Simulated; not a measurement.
## ZrSiRu (P-62m): lattice stability ahead of a resistivity run

The plan: relax ZrSiRu (P-62m), check its phonons, and, if the lattice is stable, compute its Eliashberg function and ρ(T).

Program: an electronic-structure code. Level of theory: DFT PBEsol, scalar-relativistic, plane waves, PAW; PAW set soft_1. Results are calculated unless marked as measured.

## 1. The starting structure

The structure is hexagonal, space group P-62m (No. 189). The conventional cell has a = 6.684 Å, b = 6.684 Å, c = 3.672 Å, α = 90.00°, β = 90.00°, γ = 120.00°. Zr has 5 Si at 2.72 to 2.81 Å and 2 Ru at 2.88 Å nearest. Si has 6 Ru at 2.47 Å and 3 Zr at 2.81 Å nearest. Nearest to Si lie 3 Ru at 2.56 Å and 6 Zr at 2.72 Å. Nearest to Ru lie 4 Si at 2.47 to 2.56 Å and 2 Ru at 2.87 Å and 2 Zr at 2.88 Å. Farther neighbours are not listed.

## 2. Rough relaxation

The start is far from rest, so a relaxation with loose thresholds does the first part.

The input, input.yaml:

```yaml
crystal:
  lattice:
    - [6.6838, 0.0, 0.0]
    - [-3.3419, 5.7883405938, 0.0]
    - [0.0, 0.0, 3.6717]
  atoms:
    - { symbol: Zr, position: [0.58, 0.0, 0.5] }
    - { symbol: Zr, position: [0.42, 0.42, 0.5] }
    - { symbol: Zr, position: [0.0, 0.58, 0.5] }
    - { symbol: Si, position: [0.0, 0.0, 0.5] }
    - { symbol: Si, position: [0.3333333333, 0.6666666667, 0.0] }
    - { symbol: Si, position: [0.6666666667, 0.3333333333, 0.0] }
    - { symbol: Ru, position: [0.248, 0.0, 0.0] }
    - { symbol: Ru, position: [0.752, 0.752, 0.0] }
    - { symbol: Ru, position: [0.0, 0.248, 0.0] }
kpoints:
  mp_grid: { grid: [6, 6, 6] }
hamiltonian:
  xc: pbesol
  pseudopotentials: { kind: paw, paw: { folder: soft_1 }, xc_functional: pbe }
scf:
  occupations: { method: gaussian, width: 0.1 }
output:
  forces: true
  stress: true
  eigenvalues: true
relax:
  adjacent_minimum: "off"
  f_tol: 0.05
  max_steps: 80
  cell: { stress_tol: 0.5 }
```

Run with:

```
> dft run input.yaml --threads 8 --pin off --max-ram 20480MiB --backend cpu --events-out ev --progress --plain --runs-dir out
```

Numbers of over 12 decimals in the logs are rounded to 6 here.

Output:

```text
The last accepted step is kept in <dir> (removed where the run ends without a failure and the disk answers)
Engine: dft, x86_64-unknown-linux-gnu
Pseudopotentials: kind: paw
Pseudopotential: Zr, paw, valence charge 12, recommended cutoff 420 eV (normal), soft_1/Zr.paw
Pseudopotential: Si, paw, valence charge 4, recommended cutoff 420 eV (normal), soft_1/Si.paw
Pseudopotential: Ru, paw, valence charge 16, recommended cutoff 420 eV (normal), soft_1/Ru.paw
Functional definition: PBEsol
  exchange = pbesol_x
  correlation = pbesol_c
Crystal: 9 atoms, lattice volume = 142.051 Å³
Basis set: ecut = 420 eV, 2809 PW (Γ), exchange–correlation on 90×90×50 points (8 copies of the dense FFT grid, shifted against one another)
Bands: 58, of which v1, the nominal top of the filled ones, is band 48 counted from 1 (47 counted from 0)
Symmetry: 12 space group operations
Space group: P-62m (ITA 189), of the structure as read, at distance tolerance 5.2e-5 Å
k-points: 28 of 216 (time reversal used)
Non-local potential: Zr, projectors of the file, l = 0: 3, l = 1: 2, l = 2: 2, l = 3: 1
Non-local potential: Si, projectors of the file, l = 0: 2, l = 1: 2, l = 2: 1
Non-local potential: Ru, projectors of the file, l = 0: 3, l = 1: 2, l = 2: 2, l = 3: 1
PAW form: soft (Blöchl's): semilocal exchange-correlation on the pseudo side does not see the compensation charge
PAW frozen core: Zr, regenerated for the run's functional, and the local potential with it (the file was generated under x = pbe(κ = 0.804, μ = 0.219515), c = pbe(β = 0.066725))
PAW frozen core: Si, regenerated for the run's functional, and the local potential with it (the file was generated under x = pbe(κ = 0.804, μ = 0.219515), c = pbe(β = 0.066725))
PAW frozen core: Ru, regenerated for the run's functional, and the local potential with it (the file was generated under x = pbe(κ = 0.804, μ = 0.219515), c = pbe(β = 0.066725))
PAW one-centre angular grid: Zr, 590 points (default); XC on 64 Gauss nodes
PAW one-centre angular grid: Si, 110 points (default); XC on 64 Gauss nodes
PAW one-centre angular grid: Ru, 590 points (default); XC on 64 Gauss nodes
Initial density: superposition of atomic densities (chi_scale 0.1, normalization cell, long waves kept (reshape's long-wave potential 0.02 eV rms))
Initial wavefunctions: pseudopotential atomic-orbital guess
Functional: x = pbesol(κ = 0.804, μ = 0.123457), c = pbesol(β = 0.046)
SCF iter   1: F=—  HF=-31731.605152 eV  |F-HF|=—  |Δ(HF+E_count)|=         —  Δρ=2.49e-1  dr2=2.13e2  ethr=3.10e-3  ⟨swp⟩=6.5  Hψ=6107  notcnv=0
preconditioner: auto → Kerker (q_TF=auto, 2.556 Å⁻¹)  [metal: Δε(μ)=0.011 eV  Ē_g=5.313 eV  σ=0.100 eV  W_gap=0.06  n_scr=44 (ndim 8)  ℏωp=21.6 eV  f_vac=0.000  D(μ)=5.71/eV (n_scr^D=44)]
SCF iter   2: F=—  HF=-31711.817430 eV  |F-HF|=—  |Δ(HF+E_count)|=    1.98e1  Δρ=8.61e-2  dr2=2.97e1  ethr=3.10e-3  ⟨swp⟩=4.0  Hψ=4010  notcnv=0  defer=77
SCF iter   3: F=—  HF=-31709.119082 eV  |F-HF|=—  |Δ(HF+E_count)|=    2.70e0  Δρ=1.89e-2  dr2=1.03e0  ethr=3.10e-3  ⟨swp⟩=3.4  Hψ=2882  notcnv=0  defer=68
SCF iter   4: F=—  HF=-31708.948083 eV  |F-HF|=—  |Δ(HF+E_count)|=   1.71e-1  Δρ=1.05e-2  dr2=2.09e-1  ethr=1.07e-3  ⟨swp⟩=3.0  Hψ=3162  notcnv=0  defer=66
SCF iter   5: F=—  HF=-31708.915767 eV  |F-HF|=—  |Δ(HF+E_count)|=   3.23e-2  Δρ=1.45e-3  dr2=7.60e-3  ethr=2.18e-4  ⟨swp⟩=2.2  Hψ=2666  notcnv=0  defer=69
SCF iter   6: F=—  HF=-31708.913919 eV  |F-HF|=—  |Δ(HF+E_count)|=   1.85e-3  Δρ=4.74e-4  dr2=4.68e-4  ethr=7.91e-6  ⟨swp⟩=2.0  Hψ=2192  notcnv=0  defer=69
SCF iter   7: F=—  HF=-31708.913811 eV  |F-HF|=—  |Δ(HF+E_count)|=   1.08e-4  Δρ=7.47e-5  dr2=8.93e-6  ethr=4.87e-7  ⟨swp⟩=2.0  Hψ=2183  notcnv=0  defer=69
SCF iter   8: F=—  HF=-31708.913851 eV  |F-HF|=—  |Δ(HF+E_count)|=   3.99e-5  Δρ=1.49e-5  dr2=4.14e-7  ethr=9.30e-9  ⟨swp⟩=2.0  Hψ=2841  notcnv=0  defer=69
SCF iter   9: F=-31708.913851 eV  HF=-31708.913851 eV  |F-HF|=1.32e-8  |Δ(HF+E_count)|=   1.18e-7  Δρ=2.62e-6  dr2=1.75e-8  ethr=1.04e-10  ⟨swp⟩=12.6  Hψ=7578  notcnv=0
SCF 1 converged in 9 iterations: F = -31708.913851 eV  dr2 = 1.75e-8
  greatest PAW one-centre occupation: 1.000 electrons in one spin orbital (limit 2), on the Ru atom at site 8 (counted from 0), in its partial waves of l = 0
relax step   1: F+E_penalty+E_count = -31708.91385063 eV  Δ(F+E_penalty+E_count) = +0.000e0 eV  max|allowed force component| = 6.435e-1 eV/Å  Δτ_max = 0.0000 Å  P = -2.736 GPa  Ω = 142.051 Å³  (9 SCF iters, dr2 threshold 1.00e-7 eV, accepted)
Crystal: 9 atoms, lattice volume = 138.443 Å³
Basis set: ecut = 420 eV, 2713 PW (Γ), exchange–correlation on 90×90×50 points (8 copies of the dense FFT grid, shifted against one another)
Initial density: handed on by an earlier stage of this run
Initial wavefunctions: those handed on with the density
iter 1 solved again at ethr=1.70e-4 eV; its pass at ethr=3.10e-3 eV (dr2=1.63e-1 eV) is discarded
SCF iter   1: F=—  HF=-31708.915644 eV  |F-HF|=—  |Δ(HF+E_count)|=         —  Δρ=9.87e-3  dr2=1.60e-1  ethr=1.70e-4  ⟨swp⟩=1.1  Hψ=7678  notcnv=0
preconditioner: auto → Resta (q_TF=auto, 2.567 Å⁻¹)  ε∞=18.1  [insulator: Δε(μ)=0.110 eV  Ē_g=5.287 eV  σ=0.100 eV  W_gap=0.53  n_scr=44 (ndim 8)  ℏωp=21.9 eV  f_vac=0.000  D(μ)=2.34/eV (n_scr^D=8)  ε∞_Penn≈18.1]
SCF iter   2: F=—  HF=-31708.889739 eV  |F-HF|=—  |Δ(HF+E_count)|=   2.59e-2  Δρ=4.89e-3  dr2=3.91e-2  ethr=1.67e-4  ⟨swp⟩=1.4  Hψ=1635  notcnv=0
SCF iter   3: F=—  HF=-31708.880661 eV  |F-HF|=—  |Δ(HF+E_count)|=   9.08e-3  Δρ=6.85e-4  dr2=8.71e-4  ethr=4.08e-5  ⟨swp⟩=2.0  Hψ=2289  notcnv=0
SCF iter   4: F=—  HF=-31708.880418 eV  |F-HF|=—  |Δ(HF+E_count)|=   2.43e-4  Δρ=1.30e-4  dr2=2.90e-5  ethr=9.07e-7  ⟨swp⟩=2.0  Hψ=2282  notcnv=0
SCF iter   5: F=—  HF=-31708.880410 eV  |F-HF|=—  |Δ(HF+E_count)|=   7.06e-6  Δρ=2.60e-5  dr2=1.22e-6  ethr=3.02e-8  ⟨swp⟩=2.0  Hψ=2371  notcnv=0
SCF iter   6: F=-31708.880410 eV  HF=-31708.880410 eV  |F-HF|=1.91e-8  |Δ(HF+E_count)|=   2.53e-7  Δρ=4.52e-6  dr2=3.61e-8  ethr=9.37e-10  ⟨swp⟩=6.4  Hψ=6541  notcnv=0
SCF 2 converged in 6 iterations: F = -31708.880410 eV  dr2 = 3.61e-8
relax step   2: F+E_penalty+E_count = -31708.88041023 eV  Δ(F+E_penalty+E_count) = +3.344e-2 eV  max|allowed force component| = 5.704e-1 eV/Å  Δτ_max = 0.0706 Å  P = +3.377 GPa  Ω = 138.443 Å³  energy of the carried Pulay correction = +1.764e-3 eV  (6 SCF iters, dr2 threshold 9.00e-7 eV, rejected (line search))
Crystal: 9 atoms, lattice volume = 140.449 Å³
Basis set: ecut = 420 eV, 2749 PW (Γ), exchange–correlation on 90×90×50 points (8 copies of the dense FFT grid, shifted against one another)
[...]
SCF iter   3: F=—  HF=-31708.981614 eV  |F-HF|=—  |Δ(HF+E_count)|=   3.05e-3  Δρ=4.43e-4  dr2=6.38e-4  ethr=1.33e-5  ⟨swp⟩=2.0  Hψ=2247  notcnv=0
SCF iter   4: F=—  HF=-31708.981447 eV  |F-HF|=—  |Δ(HF+E_count)|=   1.67e-4  Δρ=1.07e-4  dr2=3.01e-5  ethr=6.64e-7  ⟨swp⟩=2.0  Hψ=2303  notcnv=0
SCF iter   5: F=—  HF=-31708.981475 eV  |F-HF|=—  |Δ(HF+E_count)|=   2.84e-5  Δρ=2.01e-5  dr2=5.09e-7  ethr=3.13e-8  ⟨swp⟩=2.1  Hψ=2224  notcnv=0
SCF iter   6: F=—  HF=-31708.981465 eV  |F-HF|=—  |Δ(HF+E_count)|=   9.84e-6  Δρ=4.16e-6  dr2=3.76e-8  ethr=5.30e-10  ⟨swp⟩=2.0  Hψ=2822  notcnv=0
SCF iter   7: F=-31708.981465 eV  HF=-31708.981465 eV  |F-HF|=9.53e-10  |Δ(HF+E_count)|=   9.27e-9  Δρ=7.58e-7  dr2=1.31e-9  ethr=9.37e-12  ⟨swp⟩=5.4  Hψ=6428  notcnv=0
SCF 3 converged in 7 iterations: F = -31708.981465 eV  dr2 = 1.31e-9
relax step   3: F+E_penalty+E_count = -31708.98146514 eV  Δ(F+E_penalty+E_count) = -6.761e-2 eV  max|allowed force component| = 1.197e-1 eV/Å  Δτ_max = 0.0302 Å  P = -0.331 GPa  Ω = 140.449 Å³  energy of the carried Pulay correction = +7.777e-4 eV  (7 SCF iters, accepted)
[...]
relax step   4: F+E_penalty+E_count = -31708.98359553 eV  Δ(F+E_penalty+E_count) = -2.130e-3 eV  max|allowed force component| = 9.768e-3 eV/Å  Δτ_max = 0.0069 Å  P = +0.016 GPa  Ω = 140.233 Å³  energy of the carried Pulay correction = +8.835e-4 eV  (6 SCF iters, dr2 threshold 9.00e-7 eV, accepted)
Initial wavefunctions: pseudopotential atomic-orbital guess (no wavefunctions were taken with the density)
iter 1 solved again at ethr=6.08e-7 eV; its pass at ethr=3.10e-3 eV (dr2=5.83e-4 eV) is discarded
SCF iter   1: F=—  HF=-31708.982648 eV  |F-HF|=—  |Δ(HF+E_count)|=         —  Δρ=1.75e-5  dr2=4.94e-8  ethr=6.08e-7  ⟨swp⟩=3.0  Hψ=9821  notcnv=0
eigensolver tolerance schedule: the retry pair's looser diagonalisation over-reported the residual by 11817.93 of it (diagonalisation noise at an unbounded share of the residual, at the tolerance the schedule requests for it); recorded, not acted on — ethr = c·dr2/N_el stays at c = 1.0e-1
preconditioner: auto → Kerker (q_TF=auto, 2.561 Å⁻¹)  [metal: Δε(μ)=0.046 eV  Ē_g=5.235 eV  σ=0.100 eV  W_gap=0.25  n_scr=44 (ndim 8)  ℏωp=21.7 eV  f_vac=0.000  D(μ)=2.07/eV (n_scr^D=6)]
SCF iter   2: F=—  HF=-31708.982688 eV  |F-HF|=—  |Δ(HF+E_count)|=   4.05e-5  Δρ=9.08e-6  dr2=1.21e-8  ethr=5.14e-11  ⟨swp⟩=3.1  Hψ=3849  notcnv=0
iter 3 did not close the SCF: its close was put off for the readings that it lacked (scf_convergence_deferred on its scf_iter line)
SCF iter   3: F=-31708.982688 eV  HF=-31708.982688 eV  |F-HF|=1.82e-11  |Δ(HF+E_count)|=   3.32e-8  Δρ=1.10e-6  dr2=6.34e-10  ethr=1.26e-11  ⟨swp⟩=2.4  Hψ=2921  notcnv=0
iter 4 did not close the SCF: its close was put off for the readings that it lacked (scf_convergence_deferred on its scf_iter line)
SCF iter   4: F=-31708.982688 eV  HF=-31708.982688 eV  |F-HF|=5.82e-11  |Δ(HF+E_count)|=  2.44e-10  Δρ=2.78e-7  dr2=1.02e-10  ethr=1.00e-12  ⟨swp⟩=2.2  Hψ=2892  notcnv=0
iter 5 did not close the SCF: its close was put off for the readings that it lacked (scf_convergence_deferred on its scf_iter line)
SCF iter   5: F=-31708.982688 eV  HF=-31708.982688 eV  |F-HF|=3.64e-12  |Δ(HF+E_count)|=  1.46e-11  Δρ=4.25e-8  dr2=3.68e-12  ethr=1.00e-12  ⟨swp⟩=1.0  Hψ=1624  notcnv=0
iter 6 did not close the SCF: its close was put off for the readings that it lacked (scf_convergence_deferred on its scf_iter line)
SCF iter   6: F=-31708.982688 eV  HF=-31708.982688 eV  |F-HF|=7.28e-12  |Δ(HF+E_count)|=  3.64e-12  Δρ=1.23e-8  dr2=2.39e-13  ethr=1.00e-12  ⟨swp⟩=1.0  Hψ=1624  notcnv=0
SCF iter   7: F=-31708.982688 eV  HF=-31708.982688 eV  |F-HF|=0.00e0  |Δ(HF+E_count)|=  3.64e-12  Δρ=1.84e-9  dr2=8.36e-15  ethr=1.00e-12  ⟨swp⟩=1.4  Hψ=3491  notcnv=0
SCF 5 converged in 7 iterations: F = -31708.982688 eV  dr2 = 8.36e-15
relax step   5: F+E_penalty+E_count = -31708.98268807 eV  Δ(F+E_penalty+E_count) = +9.075e-4 eV  max|allowed force component| = 9.719e-3 eV/Å  Δτ_max = 0.0000 Å  P = +0.014 GPa  Ω = 140.233 Å³  stress off target by 5.37e-2 GPa  SCF on the basis re-selected at this cell (its energy is not comparable with the rows above)  (7 SCF iters)
basis re-selected at this cell: Δ(F+E_penalty+E_count) = +9.075e-4 eV, ΔP = -0.002 GPa vs the last step (what re-selecting the basis moved, of the pressure what is left beyond the Pulay correction that the steps carried, after the strain that the cell walked since its last selection, with what the two solves' SCF thresholds leave and, on support functions, any second-order correction that the steps lacked; it is no m [...]
SCF converged after 7 iterations
Free energy (F): -31708.982688 eV
Harris-Foulkes:  -31708.982688 eV  (|F-HF|=0.00e0)
Internal energy: -31708.972357 eV  (E = F + TS)
E sigma→0 (E₀):  -31708.977523 eV
Entropy (-TS):   -0.010331 eV (-1.148 meV/atom)
Fermi energy:    16.909192 eV
--- Per-component energies (eV) ---
  E_band       = -526.930376
  E_kinetic    = 2468.603611
  E_local      = -7120.422878  (includes V_loc(G=0)·N_el)
  E_nonlocal   = 1541.489868
  E_hartree    = 2542.815124
  E_xc         = -1146.425559
  E_vxc        = -1347.720492  (∫ρ·V_xc dr)
  E_paw        = -20545.017336  (= ΣΔE_a)
  E_vpaw       = -1154.512712  (= ΣTr[D̂ρ^β])
  E_aug_tail   = 0.001980  (compensation charges beyond the density's cutoff)
  E_ewald      = -9451.368903
  E_core_change = 1.351735  (= ΣΔE_core)
  E_smearing   = -0.010331  (= −TS)
  E_closure    = 0.000000  (closes the sum)
  Σ components = -31708.982688   (vs F -31708.982688, Δ=0.00e0)
--- Forces (eV/Å), atoms counted from 1 ---
  atom   1  Zr    -0.00442184     0.00000000     0.00000000
  atom   2  Zr     0.00221092     0.00382943     0.00000000
  atom   3  Zr     0.00221092    -0.00382943     0.00000000
  atom   4  Si    -0.00000000     0.00000000     0.00000000
  atom   5  Si    -0.00000000     0.00000000     0.00000000
  atom   6  Si    -0.00000000     0.00000000     0.00000000
  atom   7  Ru     0.00971857     0.00000000     0.00000000
  atom   8  Ru    -0.00485929    -0.00841653     0.00000000
  atom   9  Ru    -0.00485929     0.00841653     0.00000000
  max |Σ_I F_I| component: 1.28e-16 eV/Å
--- Stress (GPa, compression-positive) ---
        0.047951       0.000000       0.000000
        0.000000       0.047951       0.000000
        0.000000       0.000000      -0.053695
  P = ⅓ Tr σ = 0.0141 GPa (0.141 kbar)
--- Band table (eV; the first three rows and the last of 28) ---
  k-point 0: bands = [... 44 lower, 15.2690, 16.6448, 17.0424, 17.0424, 17.1666, 17.3806, 17.4102, 17.9976, ... 6 higher]
  k-point 1: bands = [... 44 lower, 15.6960, 15.6960, 16.6931, 17.4709, 17.4709, 17.5423, 17.7613, 17.9121, ... 6 higher]
  k-point 2: bands = [... 44 lower, 15.9123, 15.9123, 16.0302, 16.9234, 17.2228, 17.2228, 17.5399, 18.3998, ... 6 higher]
  k-point 27: bands = [... 44 lower, 15.0791, 15.6056, 15.6056, 15.9124, 16.2438, 16.2438, 17.4347, 18.8579, ... 6 higher]
--- Relaxed structure (4 steps of the walk, 3 accepted, 1 SCFs on fresh bases) ---
  F+E_penalty+E_count = -31708.98268807 eV   max|allowed force component| = 9.719e-3 eV/Å   (the final SCF, on the basis selected at the relaxed cell)
  cell:  # Å, volume = 140.2326 Å³
    - [6.645968, 0, 8.893669014936176e-19]
    - [-3.322984, 5.755577, -4.446834507468087e-19]
    - [4.885676489748625e-19, 0, 3.666079]
  atoms:
    - { symbol: Zr, position: [0.585564, 0, 0.500000] }
    - { symbol: Zr, position: [0.414436, 0.414436, 0.500000] }
    - { symbol: Zr, position: [5.547439453430977e-17, 0.585564, 0.500000] }
    - { symbol: Si, position: [1.719123551132847e-19, 0, 0.500000] }
    - { symbol: Si, position: [0.333333, 0.666667, 0] }
    - { symbol: Si, position: [0.666667, 0.333333, 0.0] }
    - { symbol: Ru, position: [0.243405, 0, 1.5478786123708883e-19] }
    - { symbol: Ru, position: [0.756595, 0.756595, 0] }
    - { symbol: Ru, position: [1.3877787807814457e-17, 0.243405, 0] }
```

Wall time 24 s (8 threads of Intel Xeon at 2.70GHz, shared host); peak memory 0.81 GiB.

Relaxation path:

```csv
step,energy less that of the first step (eV),largest force component (eV/Å),pressure (GPa),volume (Å³)
1,0.0000,0.6435,-2.74,142.05
2,0.0334,0.5704,3.38,138.44
3,-0.0676,0.1197,-0.33,140.45
4,-0.0697,0.0098,0.02,140.23
5*,-0.0688,0.0097,0.01,140.23
```

Relaxation steps marked * repeat the geometry before them on a plane-wave basis chosen anew for their cell, so energy and pressure can jump there. Relaxation step 2 was tried and not accepted.

The run keeps the 12 symmetry operations that it works with, so distortions that break them were not tested.

```csv
"conventional cell, symmetrised",before,after,change
a (Å),6.684,6.646,-0.6 %
b (Å),6.684,6.646,-0.6 %
c (Å),3.672,3.666,-0.2 %
volume (Å³/atom),15.78,15.58,-1.3 %
```

The atoms that moved most (Å, as changes of fractional coordinates times the final cell):

```csv
atom,dx,dy,dz,length
Zr3,-0.018,0.032,0.000,0.037
Zr1,0.037,0.000,0.000,0.037
Zr2,-0.018,-0.032,0.000,0.037
Ru8,0.015,0.026,0.000,0.031
Ru7,-0.031,0.000,0.000,0.031
Ru9,0.015,-0.026,0.000,0.031
```

Numbers from this step:

| Quantity | Value |
| --- | --- |
| pressure | 0.01407 GPa |
| volume per atom | 15.58 Å³/atom |
| metallic on mesh | yes |
| gap on the k-mesh | 0 eV |

The largest force is now 0.0097 eV/Å and the largest stress component 0.054 GPa.

## 3. Relaxation

Lattice constant and positions set the bands and the force constants, so the cell is relaxed first.

input.yaml, the sections that differ from step 2:

```yaml
crystal:
  lattice:
    - [6.6459678037, 0.0, 0.0]
    - [-3.3229839019, 5.7555769507, 0.0]
    - [0.0, 0.0, 3.6660791023]
  atoms:
    - { symbol: Zr, position: [0.5855639359, 0.0, 0.5] }
    - { symbol: Zr, position: [0.4144360641, 0.4144360641, 0.5] }
    - { symbol: Zr, position: [0.0, 0.5855639359, 0.5] }
    - { symbol: Si, position: [0.0, 0.0, 0.5] }
    - { symbol: Si, position: [0.3333333333, 0.6666666667, 0.0] }
    - { symbol: Si, position: [0.6666666667, 0.3333333333, 0.0] }
    - { symbol: Ru, position: [0.2434046175, 0.0, 0.0] }
    - { symbol: Ru, position: [0.7565953825, 0.7565953825, 0.0] }
    - { symbol: Ru, position: [0.0, 0.2434046175, 0.0] }
kpoints:
  mp_grid: { grid: [6, 6, 8] }
relax:
  adjacent_minimum: "off"
  f_tol: 0.005
  max_steps: 80
  cell: { stress_tol: 0.05 }
# hamiltonian, scf, output: as in step 2
```

Output:

```text
[the first part of the log is left out]
  atom   4  Si    -0.00000000    -0.00000000     0.00000000
  atom   5  Si    -0.00000000    -0.00000000     0.00000000
  atom   6  Si     0.00000000    -0.00000000     0.00000000
  atom   7  Ru     0.00237438     0.00000000     0.00000000
  atom   8  Ru    -0.00118719    -0.00205628     0.00000000
  atom   9  Ru    -0.00118719     0.00205628     0.00000000
  max |Σ_I F_I| component: 1.07e-16 eV/Å
--- Stress (GPa, compression-positive) ---
       -0.040425       0.000000       0.000000
[...]
- [6.647935, 2.887584915652541e-11, 0.0]
    - [-3.323968, 5.757281, 0.0]
    - [0.0, 0.0, 3.665261]
  atoms:
    - { symbol: Zr, position: [0.585521, 0, 0.5] }
    - { symbol: Zr, position: [0.414479, 0.414479, 0.5] }
    - { symbol: Zr, position: [-5.551115123125783e-17, 0.585521, 0.5] }
    - { symbol: Si, position: [0, 0, 0.5] }
    - { symbol: Si, position: [0.333333, 0.666667, 0.0] }
    - { symbol: Si, position: [0.666667, 0.333333, 0.0] }
    - { symbol: Ru, position: [0.244150, 0, 0.0] }
    - { symbol: Ru, position: [0.755850, 0.755850, 0.0] }
    - { symbol: Ru, position: [2.7755575615628914e-17, 0.244150, 0.0] }
[key lines of the parts left out:]
P = ⅓ Tr σ = -0.0300 GPa (-0.300 kbar)
```

Elapsed: 23 s, on 8 threads; peak memory 0.86 GiB.

Little changed from the start: no atom moved by 0.005 Å and no cell edge by 0.1 %.

This step gave:

| Property | Result |
| --- | --- |
| pressure | -0.03000 GPa |
| volume per atom | 15.59 Å³/atom |

The largest force is now 0.0024 eV/Å and the largest stress component 0.040 GPa.

[end of part 1 of 4]

[Logs are printed without paths, hosts, clocks, repeated set-up lines and the standing remarks that a program may print on its own settings, such as how far it seeks lower states.]

[Hosts, paths, dates, database ids (printed as entryN), source tags and the programs' standing remarks are cut or masked in the printed files.]
